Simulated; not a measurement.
## The self-interstitial Zn_i (4-fold void) in ZnSe (F-43m) at charge −1

One charge state (−1) of a self-interstitial in ZnSe (F-43m), run in a cell of 54 host atoms with 1 Zn put in.

Calculated with an electronic-structure code; plane-wave PAW DFT, r2SCAN; relaxation and single points of a defect supercell at fixed charge in a uniform background.

### 1. The starting structure

The cell holds 55 atoms: 28 Zn and 27 Se. Cell: a = 12.017 Å, b = 12.017 Å, c = 12.017 Å, α = 60.0°, β = 60.0°, γ = 60.0°. It derives from ZnSe (space group F-43m). Nearest the centre at fractional (0.167, 0.833, 0.833): Zn55 at 0.00 Å, Se36 at 2.45 Å, Se18 at 2.45 Å, Se6 at 2.45 Å, Se14 at 2.45 Å, Zn35 at 2.83 Å, Zn31 at 2.83 Å, Zn23 at 2.83 Å. The cell carries charge −1.

Screening for the image-charge correction: ε∞ = 7.48, ε0 = 10.54, computed on the host (DFPT, PBEsol, on the r2SCAN cell), and a cell off the functional's own equilibrium shifts the ionic part.

The cell's shortest repeat is 12.0 Å.

The run is spin-polarised, with the moment locked to 1 μB.

### 2. Relaxation, r2SCAN

Random displacements of about 0.05 Å break the site symmetry at the start, so that the relaxation can reach a distorted minimum if there is one. Forces are taken at one point at (¼, ¼, ¼). The cell holds 1 electron more than the neutral one, with a uniform background that keeps it neutral on the whole. The electron count is odd, so at least one spin is unpaired; this run locks the moment at 1 μB.

Contents of qm1_M1.relax/input.yaml:

```yaml
crystal:
  lattice:
    - [0.0, 8.4973275, 8.4973275]
    - [8.4973275, 0.0, 8.4973275]
    - [8.4973275, 8.4973275, 0.0]
  atoms:
    - { symbol: Zn, position: [0.0, 0.0, 0.0] }
    - { symbol: Se, position: [0.08333333, 0.08333333, 0.08333333] }
    - { symbol: Zn, position: [0.0, 0.0, 0.33333333] }
    - { symbol: Se, position: [0.08333333, 0.08333333, 0.41666667] }
    - { symbol: Zn, position: [0.0, 0.0, 0.66666667] }
    - { symbol: Se, position: [0.08333333, 0.08333333, 0.75] }
    - { symbol: Zn, position: [0.0, 0.33333333, 0.0] }
    - { symbol: Se, position: [0.08333333, 0.41666667, 0.08333333] }
    - { symbol: Zn, position: [0.0, 0.33333333, 0.33333333] }
    - { symbol: Se, position: [0.08333333, 0.41666667, 0.41666667] }
    - { symbol: Zn, position: [0.0, 0.33333333, 0.66666667] }
    - { symbol: Se, position: [0.08333333, 0.41666667, 0.75] }
    - { symbol: Zn, position: [0.0, 0.66666667, 0.0] }
    - { symbol: Se, position: [0.08333333, 0.75, 0.08333333] }
    - { symbol: Zn, position: [0.0, 0.66666667, 0.33333333] }
    - { symbol: Se, position: [0.08333333, 0.75, 0.41666667] }
    - { symbol: Zn, position: [0.0, 0.66666667, 0.66666667] }
    - { symbol: Se, position: [0.08333333, 0.75, 0.75] }
    - { symbol: Zn, position: [0.33333333, 0.0, 0.0] }
    - { symbol: Se, position: [0.41666667, 0.08333333, 0.08333333] }
    - { symbol: Zn, position: [0.33333333, 0.0, 0.33333333] }
    - { symbol: Se, position: [0.41666667, 0.08333333, 0.41666667] }
    - { symbol: Zn, position: [0.33333333, 0.0, 0.66666667] }
    - { symbol: Se, position: [0.41666667, 0.08333333, 0.75] }
    - { symbol: Zn, position: [0.33333333, 0.33333333, 0.0] }
    - { symbol: Se, position: [0.41666667, 0.41666667, 0.08333333] }
    - { symbol: Zn, position: [0.33333333, 0.33333333, 0.33333333] }
    - { symbol: Se, position: [0.41666667, 0.41666667, 0.41666667] }
    - { symbol: Zn, position: [0.33333333, 0.33333333, 0.66666667] }
    - { symbol: Se, position: [0.41666667, 0.41666667, 0.75] }
    - { symbol: Zn, position: [0.33333333, 0.66666667, 0.0] }
    - { symbol: Se, position: [0.41666667, 0.75, 0.08333333] }
    - { symbol: Zn, position: [0.33333333, 0.66666667, 0.33333333] }
    - { symbol: Se, position: [0.41666667, 0.75, 0.41666667] }
    - { symbol: Zn, position: [0.33333333, 0.66666667, 0.66666667] }
    - { symbol: Se, position: [0.41666667, 0.75, 0.75] }
    - { symbol: Zn, position: [0.66666667, 0.0, 0.0] }
    - { symbol: Se, position: [0.75, 0.08333333, 0.08333333] }
    - { symbol: Zn, position: [0.66666667, 0.0, 0.33333333] }
    - { symbol: Se, position: [0.75, 0.08333333, 0.41666667] }
    - { symbol: Zn, position: [0.66666667, 0.0, 0.66666667] }
    - { symbol: Se, position: [0.75, 0.08333333, 0.75] }
    - { symbol: Zn, position: [0.66666667, 0.33333333, 0.0] }
    - { symbol: Se, position: [0.75, 0.41666667, 0.08333333] }
    - { symbol: Zn, position: [0.66666667, 0.33333333, 0.33333333] }
    - { symbol: Se, position: [0.75, 0.41666667, 0.41666667] }
    - { symbol: Zn, position: [0.66666667, 0.33333333, 0.66666667] }
    - { symbol: Se, position: [0.75, 0.41666667, 0.75] }
    - { symbol: Zn, position: [0.66666667, 0.66666667, 0.0] }
    - { symbol: Se, position: [0.75, 0.75, 0.08333333] }
    - { symbol: Zn, position: [0.66666667, 0.66666667, 0.33333333] }
    - { symbol: Se, position: [0.75, 0.75, 0.41666667] }
    - { symbol: Zn, position: [0.66666667, 0.66666667, 0.66666667] }
    - { symbol: Se, position: [0.75, 0.75, 0.75] }
    - { symbol: Zn, position: [0.166667, 0.833333, 0.833333] }
  host:
    repeats: [3, 3, 3]
    atoms:
      - { symbol: Zn, position: [0.0, 0.0, 0.0] }
      - { symbol: Se, position: [0.25, 0.25, 0.25] }
total_charge: -1
basis:
  ecutwfc: 500
  xc_grid: 2
hamiltonian:
  xc: r2scan
  pseudopotentials: { kind: paw, paw: { folder: soft_1 } }
kpoints:
  mp_grid: { grid: [1, 1, 1], shift: [0.25, 0.25, 0.25] }
magnetization:
  spin_polarized: true
  initial_magnetization: 1
  spin_locking: { lock_magnetization: hard }
scf:
  occupations: { method: fixed }
  max_iter: 60
output:
  forces: true
  charged_corrections:
    epsilon: 7.48
    static_epsilon: 10.54
    defect_position: [0.166667, 0.833333, 0.833333]
relax:
  f_tol: 0.02
  max_steps: 80
  random_displacement: { amplitude: 0.05, seed: 2952 }
checkpoint:
  write: "../qm1_M1.relax.run"
  compress: false
  write_wavefunctions: true
  write_every: 100000
```

Launch:

```sh
$ dft run input.yaml --threads 5 --pin off --max-ram 37683MiB --backend cuda --events-out ev --progress --plain --runs-dir out
```

Numbers of over 12 decimals in the logs are rounded to 6 here.

The program printed:

```text
[... repeated set-up lines and file paths are left out, and long positions are rounded to six places ...]
Warning: This run holds its total moment fixed (magnetization.spin_locking.lock_magnetization: hard) and mixes its density by anderson or broyden (scf.mixing.algorithm, typed or taken by auto). [...]
Engine: dft, x86_64-unknown-linux-gnu
Pseudopotentials: kind: paw
Pseudopotential: Zn, paw, valence charge 12, recommended cutoff 500 eV (meta_gga), soft_1/Zn.paw
Pseudopotential: Se, paw, valence charge 16, recommended cutoff 500 eV (meta_gga), soft_1/Se.paw
Functional definition: r2SCAN
  parameter k0 = 0.174
  parameter k1 = 0.065
  parameter a1 = 4.9479
  exchange = r2scan_x(k0 = k0, k1 = k1, a1 = a1)
  correlation = r2scan_c
device memory: the entry about to start is reckoned to put 10.3 GiB on a device that reports 78.6 GiB free
GPU FFT provider: cuFFT
GPU libraries: cuBLAS 13.8.2, cuFFT 12.4.0, cuSOLVER 12.3.4
Crystal: 55 atoms, lattice volume = 1227.092 Å³
Basis set: ecut = 500 eV, 30923 PW (Γ), exchange–correlation on 180×180×180 points (8 copies of the dense FFT grid, shifted against one another)
Bands: 462, of which v1, the nominal top of the filled ones, is band 385 counted from 1 (384 counted from 0)
Symmetry: 1 space group operations
k-points: 1
Non-local potential: Zn, projectors of the file, l = 0: 2, l = 1: 2, l = 2: 3, l = 3: 1
Non-local potential: Se, projectors of the file, l = 0: 2, l = 1: 2, l = 2: 3, l = 3: 1
PAW form: soft (Blöchl's): semilocal exchange-correlation on the pseudo side does not see the compensation charge
PAW frozen core: Zn, regenerated for the run's functional (the file was generated under x = pbe(κ = 0.804, μ = 0.219515), c = pbe(β = 0.066725))
PAW frozen core: Se, regenerated for the run's functional (the file was generated under x = pbe(κ = 0.804, μ = 0.219515), c = pbe(β = 0.066725))
PAW one-centre angular grid: Zn, 590 points (default); XC on 160 Gauss nodes
PAW one-centre angular grid: Se, 590 points (default); XC on 160 Gauss nodes
Initial density: superposition of atomic densities (chi_scale 0.1, normalization cell, long waves kept (reshape's long-wave potential 0.19 eV rms))
Starting moments: Σ|m| = 1 μB on 55 of 55 sites
Initial wavefunctions: pseudopotential atomic-orbital guess
GPU buffer pool allocated for 729000 grid points (all kernels)
GPU transforms: local potential and band sums: pruned to the plane-wave sphere, on 90×90×90
Functional: x = r2scan, c = r2scan; τ floored in thin density (d = 2e-4 eV/Å³)
SCF iter   1: F=—  HF=-241066.974343 eV  |F-HF|=—  |Δ(HF+E_count)|=         —  Δρ=3.52e-2 (↑3.39e-2 ↓3.52e-2)  dr2=3.58e1  dr2_τ=4.21e-2  dr2_m=3.42e-2  M=1.000 μB ∫|m|=1.018 μB  β_m=1.20  ethr=3.10e-3  ⟨swp⟩=5.0  Hψ=3152  notcnv=0  defer=146
preconditioner: auto → Resta (q_TF=auto, 2.524 Å⁻¹)  ε∞=4.5  [insulator: Δε(μ)=0.561 eV  Ē_g=12.694 eV  n_scr=330 (ndim 8)  ℏωp=23.7 eV  f_vac=0.057  ε∞_Penn≈4.5]
spin=Collinear: Resta preconditioning applied to the charge; magnetization (m = ρ↑ − ρ↓) channel mixes plain (no charge-response kernel on spin).
SCF iter   2: F=—  HF=-241060.704582 eV  |F-HF|=—  |Δ(HF+E_count)|=    6.27e0  Δρ=1.86e-2 (↑1.86e-2 ↓1.86e-2)  dr2=1.12e1  dr2_τ=1.40e-2  dr2_m=8.23e-4  M=1.000 μB ∫|m|=1.061 μB  β_m=1.20  ethr=3.10e-3  ⟨swp⟩=2.0  Hψ=1483  notcnv=0  defer=145  κ⁻¹=1.0e0(r=1)
SCF iter   3: F=—  HF=-241058.564159 eV  |F-HF|=—  |Δ(HF+E_count)|=    2.14e0  Δρ=6.60e-3 (↑6.60e-3 ↓6.32e-3)  dr2=1.38e0  dr2_τ=2.83e-3  dr2_m=1.60e-3  M=1.000 μB ∫|m|=1.089 μB  β_m=1.20  ethr=1.45e-3  ⟨swp⟩=3.0  Hψ=1241  notcnv=0  defer=149  κ⁻¹=1.5e-2(r=2)
SCF iter   4: F=—  HF=-241058.348124 eV  |F-HF|=—  |Δ(HF+E_count)|=   2.16e-1  Δρ=2.25e-3 (↑1.81e-3 ↓2.25e-3)  dr2=1.84e-1  dr2_τ=3.68e-4  dr2_m=3.09e-3  M=1.000 μB ∫|m|=1.100 μB  β_m=1.20  ethr=1.80e-4  ⟨swp⟩=2.0  Hψ=1483  notcnv=0  defer=150  κ⁻¹=4.3e-3(r=3)
SCF iter   5: F=—  HF=-241058.479576 eV  |F-HF|=—  |Δ(HF+E_count)|=   1.31e-1  Δρ=1.61e-3 (↑1.61e-3 ↓1.50e-3)  dr2=9.13e-2  dr2_τ=1.67e-4  dr2_m=3.24e-4  M=1.000 μB ∫|m|=1.101 μB  β_m=1.20  ethr=2.39e-5  ⟨swp⟩=3.0  Hψ=1257  notcnv=0  defer=151  κ⁻¹=1.7e-3(r=4)
SCF iter   6: F=—  HF=-241058.463879 eV  |F-HF|=—  |Δ(HF+E_count)|=   1.57e-2  Δρ=8.15e-4 (↑8.08e-4 ↓8.15e-4)  dr2=2.24e-2  dr2_τ=3.72e-5  dr2_m=1.05e-5  M=1.000 μB ∫|m|=1.102 μB  β_m=1.20  ethr=1.19e-5  ⟨swp⟩=3.0  Hψ=1232  notcnv=0  defer=151  κ⁻¹=1.3e-4(r=5)
SCF iter   7: F=—  HF=-241058.452400 eV  |F-HF|=—  |Δ(HF+E_count)|=   1.15e-2  Δρ=3.50e-4 (↑3.40e-4 ↓3.50e-4)  dr2=4.53e-3  dr2_τ=1.39e-5  dr2_m=1.33e-5  M=1.000 μB ∫|m|=1.102 μB  β_m=1.20  ethr=2.92e-6  ⟨swp⟩=2.0  Hψ=1088  notcnv=0  defer=151  κ⁻¹=7.5e-5(r=6)
SCF iter   8: F=—  HF=-241058.449580 eV  |F-HF|=—  |Δ(HF+E_count)|=   2.82e-3  Δρ=2.21e-4 (↑2.16e-4 ↓2.21e-4)  dr2=1.23e-3  dr2_τ=2.98e-6  dr2_m=1.94e-6  M=1.000 μB ∫|m|=1.102 μB  β_m=1.20  ethr=5.89e-7  ⟨swp⟩=2.5  Hψ=1562  notcnv=0  defer=151  κ⁻¹=4.6e-6(r=7)
SCF iter   9: F=—  HF=-241058.450474 eV  |F-HF|=—  |Δ(HF+E_count)|=   8.94e-4  Δρ=1.81e-4 (↑1.81e-4 ↓1.74e-4)  dr2=9.05e-4  dr2_τ=1.71e-6  dr2_m=1.11e-6  M=1.000 μB ∫|m|=1.102 μB  β_m=1.20  ethr=1.60e-7  ⟨swp⟩=3.0  Hψ=1352  notcnv=0  defer=151  κ⁻¹=2.8e-6(r=8)
SCF iter  10: F=—  HF=-241058.450627 eV  |F-HF|=—  |Δ(HF+E_count)|=   1.52e-4  Δρ=5.68e-5 (↑5.62e-5 ↓5.68e-5)  dr2=1.35e-4  dr2_τ=1.95e-7  dr2_m=1.19e-7  M=1.000 μB ∫|m|=1.101 μB  β_m=1.20  ethr=1.18e-7  ⟨swp⟩=2.0  Hψ=1224  notcnv=0  defer=151  κ⁻¹=9.2e-7(r=8)
SCF iter  11: F=—  HF=-241058.450550 eV  |F-HF|=—  |Δ(HF+E_count)|=   7.67e-5  Δρ=2.67e-5 (↑2.61e-5 ↓2.67e-5)  dr2=3.22e-5  dr2_τ=5.87e-8  dr2_m=5.79e-8  M=1.000 μB ∫|m|=1.102 μB  β_m=1.20  ethr=1.75e-8  ⟨swp⟩=2.0  Hψ=929  notcnv=0  defer=151  κ⁻¹=4.3e-6(r=8)
SCF iter  12: F=-241058.450515 eV  HF=-241058.450519 eV  |F-HF|=3.94e-6  |Δ(HF+E_count)|=   3.12e-5  Δρ=9.27e-6 (↑9.27e-6 ↓8.41e-6)  dr2=3.00e-6  dr2_τ=1.08e-8  dr2_m=4.23e-8  M=1.000 μB ∫|m|=1.101 μB  ethr=1.30e-9  ⟨swp⟩=4.0  Hψ=2913  notcnv=0
SCF 1 converged in 12 iterations: F = -241058.450515 eV  dr2 = 3.00e-6
  greatest PAW one-centre occupation: 1.000 electrons in one spin orbital (limit 2), on the Se atom at site 5 (counted from 0), in its partial waves of l = 2
relax step   1: F+E_penalty+E_count = -241058.45051467 eV  Δ(F+E_penalty+E_count) = +0.000e0 eV  max|allowed force component| = 1.145e0 eV/Å  Δτ_max = 0.0000 Å  (12 SCF iters, dr2 threshold 1.00e-5 eV, accepted)
[... the SCF cycles and remarks between the steps are left out from here to the last step ...]
[...]
SCF iter   2: F=—  HF=-241059.279989 eV  |F-HF|=—  |Δ(HF+E_count)|=   3.73e-3  Δρ=1.71e-4 (↑1.71e-4 ↓1.69e-4)  dr2=6.79e-4  dr2_τ=1.86e-6  dr2_m=2.28e-7  M=1.000 μB ∫|m|=1.098 μB  β_m=1.20  ethr=2.87e-7  ⟨swp⟩=2.0  Hψ=1531  notcnv=0  defer=151  κ⁻¹=1.0e0(r=1)
SCF iter   3: F=—  HF=-241059.279921 eV  |F-HF|=—  |Δ(HF+E_count)|=   6.74e-5  Δρ=1.05e-4 (↑1.04e-4 ↓1.05e-4)  dr2=2.41e-4  dr2_τ=5.61e-7  dr2_m=7.87e-8  M=1.000 μB ∫|m|=1.098 μB  β_m=1.20  ethr=8.83e-8  ⟨swp⟩=2.0  Hψ=939  notcnv=0  defer=146  κ⁻¹=6.2e-2(r=2)
SCF iter   4: F=—  HF=-241059.279919 eV  |F-HF|=—  |Δ(HF+E_count)|=   2.99e-6  Δρ=2.77e-5 (↑2.77e-5 ↓2.54e-5)  dr2=1.95e-5  dr2_τ=4.39e-8  dr2_m=5.80e-8  M=1.000 μB ∫|m|=1.098 μB  β_m=1.20  ethr=3.14e-8  ⟨swp⟩=2.0  Hψ=1528  notcnv=0  defer=146  κ⁻¹=1.4e-3(r=3)
SCF iter   5: F=—  HF=-241059.281817 eV  |F-HF|=—  |Δ(HF+E_count)|=   1.90e-3  Δρ=1.73e-5 (↑1.48e-5 ↓1.73e-5)  dr2=7.29e-6  dr2_τ=1.94e-8  dr2_m=7.12e-8  M=1.000 μB ∫|m|=1.098 μB  β_m=1.20  ethr=2.53e-9  ⟨swp⟩=2.0  Hψ=1265  notcnv=0  defer=146  κ⁻¹=9.9e-4(r=4)
SCF iter   6: F=—  HF=-241059.281822 eV  |F-HF|=—  |Δ(HF+E_count)|=   5.48e-6  Δρ=4.26e-6 (↑4.26e-6 ↓3.95e-6)  dr2=9.06e-7  dr2_τ=2.47e-9  dr2_m=6.39e-9  M=1.000 μB ∫|m|=1.098 μB  β_m=1.20  ethr=9.48e-10  ⟨swp⟩=2.0  Hψ=1528  notcnv=0  defer=146  κ⁻¹=1.6e-4(r=5)
SCF iter   7: F=—  HF=-241059.281823 eV  |F-HF|=—  |Δ(HF+E_count)|=   6.06e-8  Δρ=2.27e-6 (↑2.27e-6 ↓2.14e-6)  dr2=3.04e-7  dr2_τ=7.09e-10  dr2_m=2.19e-9  M=1.000 μB ∫|m|=1.098 μB  β_m=1.20  ethr=1.18e-10  ⟨swp⟩=2.0  Hψ=1231  notcnv=0  defer=146  κ⁻¹=7.7e-5(r=6)
SCF iter   8: F=-241059.281823 eV  HF=-241059.281823 eV  |F-HF|=4.31e-8  |Δ(HF+E_count)|=   1.94e-7  Δρ=1.31e-6 (↑1.29e-6 ↓1.31e-6)  dr2=5.43e-8  dr2_τ=1.11e-10  dr2_m=2.09e-10  M=1.000 μB ∫|m|=1.098 μB  ethr=1.30e-11  ⟨swp⟩=2.0  Hψ=3228  notcnv=0
SCF 6 converged in 8 iterations: F = -241059.281823 eV  dr2 = 5.43e-8
relax step   6: F+E_penalty+E_count = -241059.28182274 eV  Δ(F+E_penalty+E_count) = -4.097e-4 eV  max|allowed force component| = 1.344e-2 eV/Å  Δτ_max = 0.0068 Å  (8 SCF iters, accepted)
NSCF: frozen V_eff on 1 k-points
the search or the solves at the SCF's close seem to have found levels that the self-consistency loop had missed (the run counts 2). By its estimate they hold under 1e-12 electrons; where the run keeps them, the occupations were computed again with them
iter 1 solved again at ethr=7.07e-12 eV; its pass at ethr=3.10e-3 eV (dr2=5.44e-8 eV) is discarded
SCF iter   1: F=—  HF=-241059.281823 eV  |F-HF|=—  |Δ(HF+E_count)|=         —  Δρ=1.31e-6 (↑1.29e-6 ↓1.31e-6)  dr2=5.42e-8  dr2_τ=1.11e-10  dr2_m=2.09e-10  M=1.000 μB ∫|m|=1.098 μB  β_m=1.20  ethr=7.07e-12  ⟨swp⟩=2.0  Hψ=3067  notcnv=0
SCF iter   2: F=-241059.281823 eV  HF=-241059.281823 eV  |F-HF|=2.71e-8  |Δ(HF+E_count)|=   2.34e-8  Δρ=1.03e-6 (↑1.03e-6 ↓1.03e-6)  dr2=3.49e-8  dr2_τ=6.28e-11  dr2_m=1.21e-11  M=1.000 μB ∫|m|=1.098 μB  ethr=7.05e-12  ⟨swp⟩=3.0  Hψ=2396  notcnv=0
SCF 7 converged in 2 iterations: F = -241059.281823 eV  dr2 = 3.49e-8
NSCF: frozen V_eff on 1 k-points
the band table was solved once a step of the walk had ended and its energy, with any forces and stress, was formed, with the checks that follow a solve (3278 applications of the Hamiltonian). They found nothing against the state; [...]
SCF converged after 2 iterations
Stability not checked: this state was not tested for a lower state beside it, because the mixer in use, unlike msr1, does not test its closes by its own steps (another_mixer; see scf.mixing.algorithm and scf.lower_state_search)
Magnetization: 1.0000 μB (385.0000 up, 384.0000 down)
Absolute magnetization: 1.0973 μB (∫|ρ↑−ρ↓|, with the PAW one-centre terms)
Spin contamination: 0.0005 ħ² per cell (⟨S²⟩ above its minimum at these occupations)
Per-site moments (μB) at R_I (Å): [(0.0060273, 1.007747), (0.011175, 1.007747), (0.00899962, 1.009517), [... 52 left out ...]
Free energy (F): -241059.281823 eV
Harris-Foulkes:  -241059.281823 eV  (|F-HF|=2.71e-8)
Internal energy: -241059.281823 eV  (E = F + TS)
E sigma→0 (E₀):  -241059.281823 eV
Fermi energy:    8.870048 (↑ 8.870048, ↓ 8.110853) eV
--- Per-component energies (eV) ---
  E_band       = -10782.509495
  E_kinetic    = 7122.830227
  E_local      = -132485.802110  (includes V_loc(G=0)·N_el)
  E_nonlocal   = 13581.669870
  E_hartree    = 61246.293951
  E_xc         = -4152.506252
  E_vxc        = -4079.553322  (∫ρ·V_xc dr)
  E_paw        = -111483.616748  (= ΣΔE_a)
  E_vpaw       = -17618.269187  (= ΣTr[D̂ρ^β])
  E_aug_tail   = 0.001994  (compensation charges beyond the density's cutoff)
  E_vtau       = 204.026022  (kinetic-family band-sum trace: ∫τ·v_τ [+ j·A + Jᵃ·Aᵃ] dr)
  E_ewald      = -74835.390963
  E_core_change = -52.761792  (= ΣΔE_core)
  E_smearing   = -0.000000  (= −TS)
  E_closure    = 0.000000  (closes the sum)
  E_deformation_potential = -12.445964  (in the stress; not in F)
  Σ components = -241059.281823   (vs F -241059.281823, Δ=0.00e0)
--- Forces (eV/Å), atoms counted from 1 ---
  atom   1  Zn    -0.00231803     0.00340645     0.00097386
  atom   2  Se     0.00059432    -0.00083632    -0.00010769
  [... 2 atoms left out ...]
  atom   5  Zn     0.00626811     0.00009510     0.00377348
  atom   6  Se    -0.00027756    -0.01018352     0.00699011
  [... 6 atoms left out ...]
  atom  13  Zn     0.00644394     0.00637663     0.00286970
  atom  14  Se    -0.00157043    -0.00648132    -0.00495809
  [... 3 atoms left out ...]
  atom  18  Se    -0.00099482     0.00001094    -0.00039138
  [... 4 atoms left out ...]
  atom  23  Zn     0.00220137     0.00339882    -0.00016808
  [... 7 atoms left out ...]
  atom  31  Zn     0.00100820    -0.00050168     0.00345393
  [... 3 atoms left out ...]
  atom  35  Zn    -0.00051892     0.00497620     0.00430061
  atom  36  Se    -0.00682154     0.00335390     0.00042922
  [... 18 atoms left out ...]
  atom  55  Zn    -0.00363834    -0.00161492     0.00188872
  max |Σ_I F_I| component: 6.13e-4 eV/Å
--- Charged-cell corrections in eV (Makov–Payne, q = -1.000 e, ε = 10.540) ---
  F (periodic)     = -241059.281823  (uncorrected; the corrections below are reported, never added to it)
  E_corr1          = +0.184287  (monopole, q²α_M/2εL)
  F Makov-Payne    = -241059.097536  (F + E_corr1; no measured alignment; for a localised charge, not one spread in a band: unchecked)
  no potential alignment in this run, which stands beside a crystal: run the host's input off dft write-host-input, and read the two finished runs by dft place-levels (neither reads a slab, a wire or a sheet, whose cell leaves a vacuum)
--- Band table (eV) ---
  k-point 0 ↑: bands = ["-41.2678", "-41.2500", "-41.2499", "-41.2176", [... 454 left out ...] "14.5801", "14.5808", "14.6042", "14.6481"]
  k-point 0 ↓: bands = ["-41.2641", "-41.2483", "-41.2482", "-41.2173", [... 454 left out ...] "14.6042", "14.6048", "14.6344", "14.6741"]
--- Relaxed structure (6 steps of the walk, 6 accepted, 0 SCFs on fresh bases) ---
  F+E_penalty+E_count = -241059.28182274 eV   max|allowed force component| = 1.344e-2 eV/Å
  atoms:
    - { symbol: Zn, position: [0.001082, -0.002242, -0.001550] }
    - { symbol: Se, position: [0.082896, 0.081473, 0.081905] }
    [... 2 atoms left out ...]
    - { symbol: Zn, position: [-0.002807, 0.007895, 0.663607] }
    - { symbol: Se, position: [0.074044, 0.106985, 0.740531] }
    [... 6 atoms left out ...]
    - { symbol: Zn, position: [-0.002917, 0.663234, 0.008424] }
    - { symbol: Se, position: [0.073802, 0.739909, 0.107940] }
    [... 3 atoms left out ...]
    - { symbol: Se, position: [0.084948, 0.751080, 0.751546] }
    [... 4 atoms left out ...]
    - { symbol: Zn, position: [0.331810, -0.001985, 0.667423] }
    [... 7 atoms left out ...]
    - { symbol: Zn, position: [0.331599, 0.667314, -0.001687] }
    [... 3 atoms left out ...]
    - { symbol: Zn, position: [0.341779, 0.663340, 0.663622] }
    - { symbol: Se, position: [0.440952, 0.740241, 0.740364] }
    [... 18 atoms left out ...]
    - { symbol: Zn, position: [0.174947, 0.841078, 0.841936] }
```

Wall time 17 s (1 × NVIDIA H100 80GB HBM3 with 5 threads of AMD EPYC 7R13 (Zen 3), shared host); peak memory 3.3 GiB; 31 s of CPU time.

The steps of the relaxation:

| step | energy less that of the first step (eV) | largest force component (eV/Å) |
| --- | --- | --- |
| 1 | 0.0000 | 1.1451 |
| 2 | -0.6654 | 0.4910 |
| 3 | -0.8120 | 0.1021 |
| 4 | -0.8279 | 0.0535 |
| 5 | -0.8309 | 0.0250 |
| 6 | -0.8313 | 0.0134 |

The atoms that moved most (Å, from the sites as typed, ahead of the random displacement, the mean shift of all atoms taken out):

| atom | dx | dy | dz | length |
| --- | --- | --- | --- | --- |
| Se14 | 0.123 | 0.123 | -0.169 | 0.242 |
| Zn55 | 0.139 | 0.138 | 0.134 | 0.237 |
| Se36 | -0.165 | 0.119 | 0.121 | 0.237 |
| Se6 | 0.120 | -0.165 | 0.120 | 0.236 |
| Zn15 | 0.114 | 0.113 | -0.116 | 0.198 |
| Zn11 | 0.109 | -0.114 | 0.114 | 0.194 |
| Zn53 | -0.114 | 0.111 | 0.111 | 0.194 |
| Zn13 | 0.042 | 0.042 | -0.056 | 0.081 |

The largest force component ends at 0.0134 eV/Å, within the tolerance of 0.02 eV/Å. The energy fell by 0.83 eV, counted from the randomly displaced start.

Neighbours of Zn55 at the end:

| atom | distance (Å) |
| --- | --- |
| Se6 | 2.622 |
| Se14 | 2.623 |
| Se36 | 2.623 |
| Se18 | 2.653 |
| Zn31 | 2.668 |
| Zn1 | 2.669 |
| Zn23 | 2.675 |
| Zn13 | 3.026 |
| Zn35 | 3.028 |
| Zn5 | 3.029 |

(Continued in part 2 of 2.)

[Logs are printed without paths, hosts, clocks, repeated set-up lines and the standing remarks that a program may print on its own settings, such as how far it seeks lower states.]

[Hosts, paths, dates, database ids (printed as entryN), source tags and the programs' standing remarks are cut or masked in the printed files.]

[A defect's name tells the site on which it was built; relaxed atoms can leave that site.]

[For some hosts the program warned that the k-mesh of the response run may be too coarse for force constants and the static dielectric constant; such warnings are not shown here.]
